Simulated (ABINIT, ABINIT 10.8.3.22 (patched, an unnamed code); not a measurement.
# MgS (F-43m): one start, several treatments of the self-energy

Aim: compare treatments of exchange, screening and correlation for the gap of MgS (F-43m).

Program: ABINIT 10.8.3.22 (patched build). Level of theory: LDA and many-body steps on it, plane waves. Results are calculated unless marked as measured.

Report form: the programs' logs are mostly left out.

### 1. Starting point

Symmetry: F-43m, No. 216, cubic system. The conventional cell has a = 5.666 Å, b = 5.666 Å, c = 5.666 Å, α = 90.00°, β = 90.00°, γ = 90.00°. Mg has 4 S at 2.45 Å nearest. Nearest to S lie 4 Mg at 2.45 Å. Farther neighbours and most contacts between anions are not listed.

The cell and positions are those that the Materials Project relaxed with its own functionals (PBE, PBE+U or r2SCAN), kept fixed. This is not the form that MgS usually takes at ambient conditions.

### 2. Empty states on the mesh, 4×4×4 mesh, 89 bands

This step: ABINIT 10.8.3.22 (patched build); DFT, LDA, plane waves, norm-conserving pseudopotentials.

The sums over transitions need many empty states on a uniform mesh; this step solves for them.

Contents of run.abi:

```
acell 3*1.0 Angstrom
rprim 
  -0.000000000000 2.833120046800 2.833120046800
  2.833120046800 -0.000000000000 2.833120046800
  2.833120046800 2.833120046800 -0.000000000000
ntypat 2
znucl 12 16
natom 2
typat 1 2
xred 
  0.000000000000 0.000000000000 0.000000000000
  0.750000000000 0.750000000000 0.750000000000
pp_dirpath "pseudos"
pseudos "Mg.upf, S.upf"
ecut 38
ngkpt 4 4 4
nshiftk 1
shiftk 0 0 0
kptopt 1
chksymbreak 0
iscf -2
irdden 1
istwfk *1
nband 89
nbdbuf 8
tolwfr 1e-09
nstep 60
prtvol 0
indata_prefix "in"
outdata_prefix "out"
tmpdata_prefix "tmp"
```

Launch:

```
$ abinit run.abi > log
```

Run time: 55 s. Hardware: 1 MPI rank of Arm Neoverse V1, shared host; peak memory 0.1 GiB.

Numbers from this step:

- gap: 3.165 eV
- k of the valence top: 0, 0, 0
- k of the conduction bottom: 0, 0, 0
- least direct gap: 3.165 eV
- k points computed: 8
- lowest point of the top converged band, above the valence top: 71.2669 eV

On this mesh the gap is 3.165 eV.

The density comes from a self-consistent run that is not shown.

### 3. Screening, 4×4×4 mesh, 38 bands, screening to 114.3 eV

The RPA dielectric matrix is built and inverted for each q.

This step: RPA screening on LDA, plane waves, norm-conserving pseudopotentials.

Changes to run.abi since step 2:

```diff
@@ -20,10 +20,11 @@
 chksymbreak 0
-iscf -2
-irdden 1
 istwfk *1
-nband 89
-nbdbuf 8
-tolwfr 1e-09
-nstep 60
-prtvol 0
+occopt 1
+irdwfk 1
+optdriver 3
+nband 38
+ecuteps 4.2
+inclvkb 2
+awtr 1
+symchi 1
 indata_prefix "in"
```

Launch:

```
$ abinit run.abi > log
```

Elapsed: 16 s, on 1 MPI rank; peak memory 0.18 GiB.

This step gave:

| Item | Value |
| --- | --- |
| ε∞ with local fields, on this mesh, along the program's q direction | 4.366 |
| the same without local fields | 5.145 |
| plasma frequency | 22.02 eV |
| plane waves in the screening matrix | 137 |

Local fields lower ε∞ by 15 %. On a Γ-centred mesh this coarse the value itself is usually too large, while a short band sum pulls it down.

### 4. G0W0, Godby-Needs plasmon pole

The self-energy is evaluated for the states that the input lists, and the levels follow from it, in one-shot runs by the linearised quasiparticle equation.

This step: G0W0 on LDA, plane waves, norm-conserving pseudopotentials.

Changes to run.abi since step 3:

```diff
@@ -23,8 +23,15 @@
 irdwfk 1
-optdriver 3
+optdriver 4
 nband 38
+gwcalctyp 0
+ecutsigx 38
+symsigma 1
+nkptgw 1
+kptgw 
+  0.0000000000 0.0000000000 0.0000000000
+bdgw 
+  6 12
 ecuteps 4.2
-inclvkb 2
-awtr 1
-symchi 1
+irdscr 1
+ppmodel 1
 indata_prefix "in"
```

Launch:

```
$ abinit run.abi > log
```

Elapsed: 4.7 s, on 1 MPI rank; peak memory 0.22 GiB.

This step gave:

```
G0W0 gap on the points computed              : 4.926 eV
starting gap on the mesh                     : 3.165 eV
k of the valence top                         : 0, 0, 0
k of the conduction bottom                   : 0, 0, 0
Z at the valence top                         : 0.78
Z at the conduction bottom                   : 0.817
least direct G0W0 gap on the computed points : 4.926 eV
```

The gap on the mesh goes from 3.17 eV to 4.93 eV, a correction of +1.76 eV.

### 5. G0W0, Engel-Farid plasmon pole

Changes to run.abi since step 4:

```diff
@@ -35,3 +35,3 @@
 irdscr 1
-ppmodel 1
+ppmodel 4
 indata_prefix "in"
```

Launch:

```
$ abinit run.abi > log
```

The job ended after 3.4 s (1 MPI rank; peak memory 0.22 GiB).

This step gave:

```yaml
g0w0_gap_on_the_points_computed: 4.97 eV
starting_gap_on_the_mesh: 3.165 eV
k_of_the_valence_top: 0, 0, 0
k_of_the_conduction_bottom: 0, 0, 0
z_at_the_valence_top: 0.799
z_at_the_conduction_bottom: 0.834
least_direct_g0w0_gap_on_the_computed_points: 4.97 eV
```

Against G0W0 in ABINIT (4×4×4 mesh, 38 bands, screening to 114.3 eV, Godby-Needs plasmon pole), the gap moves by +0.044 eV.

### 6. G0W0, Hybertsen-Louie plasmon pole

Changes to run.abi since step 5:

```diff
@@ -35,3 +35,3 @@
 irdscr 1
-ppmodel 4
+ppmodel 2
 indata_prefix "in"
```

Launch:

```
$ abinit run.abi > log
```

The job ended after 5 s (1 MPI rank; peak memory 0.22 GiB).

This step gave:

```
G0W0 gap on the points computed              : 5.083 eV
starting gap on the mesh                     : 3.165 eV
k of the valence top                         : 0, 0, 0
k of the conduction bottom                   : 0, 0, 0
least direct G0W0 gap on the computed points : 5.083 eV
```

Against G0W0 in ABINIT (4×4×4 mesh, 38 bands, screening to 114.3 eV, Godby-Needs plasmon pole), the gap moves by +0.157 eV.

### 7. One-shot COHSEX

This step: one-shot COHSEX on LDA, plane waves, norm-conserving pseudopotentials.

Changes to run.abi since step 6:

```diff
@@ -25,3 +25,3 @@
 nband 38
-gwcalctyp 0
+gwcalctyp 7
 ecutsigx 38
@@ -35,3 +35,2 @@
 irdscr 1
-ppmodel 2
 indata_prefix "in"
```

Launch:

```
$ abinit run.abi > log
```

Elapsed: 2.6 s, on 1 MPI rank; peak memory 0.22 GiB.

Numbers from this step:

```yaml
quasiparticle_gap_on_the_points_computed: 6.129 eV
starting_gap_on_the_mesh: 3.165 eV
k_of_the_valence_top: 0, 0, 0
k_of_the_conduction_bottom: 0, 0, 0
least_direct_quasiparticle_gap_on_the_computed_points: 6.129 eV
```

Against G0W0 in ABINIT (4×4×4 mesh, 38 bands, screening to 114.3 eV, Godby-Needs plasmon pole), the gap moves by +1.203 eV.

### 8. One-shot Hartree-Fock

This step: one-shot Hartree-Fock on LDA, plane waves, norm-conserving pseudopotentials.

Changes to run.abi since step 7:

```diff
@@ -24,4 +24,4 @@
 optdriver 4
-nband 38
-gwcalctyp 7
+nband 12
+gwcalctyp 5
 ecutsigx 38
@@ -33,4 +33,4 @@
   6 12
-ecuteps 4.2
-irdscr 1
+ixc_sigma 40
+fftgw 31
 indata_prefix "in"
```

Launch:

```
$ abinit run.abi > log
```

It took 2.4 s on 1 MPI rank; peak memory 0.2 GiB.

Numbers from this step:

```yaml
quasiparticle_gap_on_the_points_computed: 10.81 eV
starting_gap_on_the_mesh: 3.165 eV
k_of_the_valence_top: 0, 0, 0
k_of_the_conduction_bottom: 0, 0, 0
least_direct_quasiparticle_gap_on_the_computed_points: 10.81 eV
```

Against G0W0 in ABINIT (4×4×4 mesh, 38 bands, screening to 114.3 eV, Godby-Needs plasmon pole), the gap moves by +5.880 eV.

### 9. Screening, 4×4×4 mesh, 38 bands, screening to 114.3 eV

This step: RPA screening on LDA, plane waves, norm-conserving pseudopotentials.

Changes to run.abi since step 8:

```diff
@@ -23,14 +23,14 @@
 irdwfk 1
-optdriver 4
-nband 12
-gwcalctyp 5
-ecutsigx 38
-symsigma 1
-nkptgw 1
-kptgw 
-  0.0000000000 0.0000000000 0.0000000000
-bdgw 
-  6 12
-ixc_sigma 40
-fftgw 31
+optdriver 3
+nband 38
+ecuteps 4.2
+inclvkb 2
+awtr 1
+symchi 1
+gwcalctyp 2
+nfreqre 16
+freqremax 40 eV
+nfreqim 8
+spmeth 1
+nomegasf 120
 indata_prefix "in"
```

Launch:

```
$ abinit run.abi > log
```

Elapsed: 22 s, on 1 MPI rank; peak memory 0.22 GiB.

Numbers from this step:

```yaml
eps_infinity_with_local_fields_on_this_mesh_along_the_program_s_q_direction: 4.395
the_same_without_local_fields: 5.182
plasma_frequency: 22.02 eV
plane_waves_in_the_screening_matrix: 137
```

### 10. G0W0, contour deformation

This step: G0W0 on LDA, plane waves, norm-conserving pseudopotentials.

Changes to run.abi since step 9:

```diff
@@ -23,14 +23,14 @@
 irdwfk 1
-optdriver 3
+optdriver 4
 nband 38
+gwcalctyp 2
+ecutsigx 38
+symsigma 1
+nkptgw 1
+kptgw 
+  0.0000000000 0.0000000000 0.0000000000
+bdgw 
+  6 12
 ecuteps 4.2
-inclvkb 2
-awtr 1
-symchi 1
-gwcalctyp 2
-nfreqre 16
-freqremax 40 eV
-nfreqim 8
-spmeth 1
-nomegasf 120
+irdscr 1
 indata_prefix "in"
```

Launch:

```
$ abinit run.abi > log
```

The job ended after 3.8 s (1 MPI rank; peak memory 0.27 GiB).

This step gave:

| Property | Result |
| --- | --- |
| G0W0 gap on the points computed | 4.904 eV |
| starting gap on the mesh | 3.165 eV |
| k of the valence top | 0, 0, 0 |
| k of the conduction bottom | 0, 0, 0 |
| least direct G0W0 gap on the computed points | 4.904 eV |

Against G0W0 in ABINIT (4×4×4 mesh, 38 bands, screening to 114.3 eV, Godby-Needs plasmon pole), the gap moves by −0.022 eV.

### 11. The runs together

Times are wall times on 1 MPI rank of Arm Neoverse V1, shared host, good to a factor of about two. A run's time includes the screening step that it read.

```tsv
run	mesh	bands	screening cutoff (eV)	DFT gap (eV)	gap on the mesh (eV)	direct (eV)	ε∞ used	time
G0W0, Godby-Needs plasmon pole	4×4×4	38	114.3	3.165	4.926	4.926	4.37	20 s
G0W0, Engel-Farid plasmon pole	4×4×4	38	114.3	3.165	4.970	4.970	4.37	19 s
G0W0, Hybertsen-Louie plasmon pole	4×4×4	38	114.3	3.165	5.083	5.083	4.37	21 s
one-shot COHSEX	4×4×4	38	114.3	3.165	6.129	6.129	4.37	18 s
one-shot Hartree-Fock	4×4×4	-	-	3.165	10.806	10.806	-	2.4 s
G0W0, contour deformation	4×4×4	38	114.3	3.165	4.904	4.904	4.40	26 s
```

### 12. Results

- G0W0, Godby-Needs plasmon pole: 4.926 eV
- G0W0, Engel-Farid plasmon pole: 4.970 eV
- G0W0, Hybertsen-Louie plasmon pole: 5.083 eV
- one-shot COHSEX: 6.129 eV
- one-shot Hartree-Fock: 10.806 eV
- G0W0, contour deformation: 4.904 eV
- known limits: not at the basis limit; coarse k mesh

**Reading.** G0W0, Engel-Farid plasmon pole: +0.044 eV against G0W0, Godby-Needs plasmon pole. G0W0, Hybertsen-Louie plasmon pole: +0.157 eV against G0W0, Godby-Needs plasmon pole. One-shot COHSEX: +1.203 eV against G0W0, Godby-Needs plasmon pole. One-shot Hartree-Fock: +5.880 eV against G0W0, Godby-Needs plasmon pole. G0W0, contour deformation: −0.022 eV against G0W0, Godby-Needs plasmon pole. Bare exchange alone opens the gap to 10.81 eV; against G0W0, correlation takes back 5.88 eV. Static COHSEX lies above G0W0: it lacks the factor Z and overstates the Coulomb hole of the filled states. Bands and cutoff are finite, so the gap is not at the basis limit. The miss can reach some tenths of an eV and take either sign; the mesh is an error of its own. In the G0W0 runs levels were corrected at 1 k point alone, so a gap called «on the mesh» is the least over those, and an edge elsewhere would be missed. The 4×4×4 mesh is coarse for this cell, which bears on the long-range parts of exchange and screening.

[Paths, hosts, dates, memory and timing lines, banners, echoed tables and standing remarks are left out of the program output.]

[Logs are printed without paths, hosts, clocks, repeated set-up lines and the standing remarks that a program may print on its own settings, such as how far it seeks lower states.]

[Runs of the session that timed out or met a known fault of the program may be left out.]

[Hosts, paths, dates, database ids (printed as entryN), source tags and the programs' standing remarks are cut or masked in the printed files.]

[G0W0 gaps are taken among the corrected bands and points alone; a level outside them can change the order at an edge.]

[Where the unnamed code stands beside ABINIT at settings called matched, ABINIT's density can come from a denser mesh and the files from another edition; pairs whose starting gaps differed by over 0.03 eV were left out, so agreement reads better than it is.]
